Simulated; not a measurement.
Records of electronic-structure calculations.

### GaIr (Pm-3m): phonons and vibrational spectra

The structure is cubic, space group Pm-3m (No. 221). The conventional cell has a = 3.020 Å, b = 3.020 Å, c = 3.020 Å, α = 90.00°, β = 90.00°, γ = 90.00°. Nearest to Ga lie 8 Ir at 2.62 Å. Ir has 8 Ga at 2.62 Å nearest. Farther neighbours are not listed.

| Item | Value |
| --- | --- |
| method | DFT PBEsol, scalar-relativistic, plane waves, norm-conserving pseudopotentials |
| program | unnamed code |
| settings of one run | cutoff 1088.46 eV, 12×12×12 k-mesh, 4×4×4 q-mesh, Methfessel-Paxton occupations, smearing width 0.15 eV |
| cost | 2 runs, 14 min in all on 4 threads of AMD EPYC 7R43, shared host (the runs of this entry) |
| notes | With no gap, or one that is small against the smearing, the frequencies hang on the k mesh and the smearing, most of all near Kohn anomalies. Spin-orbit coupling is left out, which can matter for the heavy elements here. These are harmonic frequencies at zero temperature: anharmonic shifts, linewidths and thermal expansion are left out. |
| space group (within 0.01 Å) | Pm-3m |
| volume per atom | 13.8 Å³ |
| electronic character | no gap on this mesh |
| highest optical mode at the zone centre (no LO-TO term) | 177 cm⁻¹ |
| lowest optical zone-centre mode | 177 cm⁻¹ |
| lowest mode on the q mesh (acoustic modes at Γ apart) | 58.3 cm⁻¹ |
| highest frequency on the path or at a solved wavevector | 262 cm⁻¹ |
| zero-point energy per atom | 28.2 meV |
| heat capacity at 300 K | 23.8 J/(mol atoms K) |
| vibrational entropy at 300 K | 35.4 J/(mol atoms K) |
| Debye temperature (second moment) | 299 K |
| imaginary modes on the 4×4×4 q mesh | none |

The structure is a minimum as far as tested: no mode is imaginary at the 10 irreducible wavevectors of the 4×4×4 mesh, and the softest away from the acoustic zeros lies at 58 cm⁻¹. The optical modes at Γ form one degenerate level at 177 cm⁻¹.

[Hosts, paths, dates, database ids (printed as entryN), source tags and the programs' standing remarks are cut or masked in the printed files.]
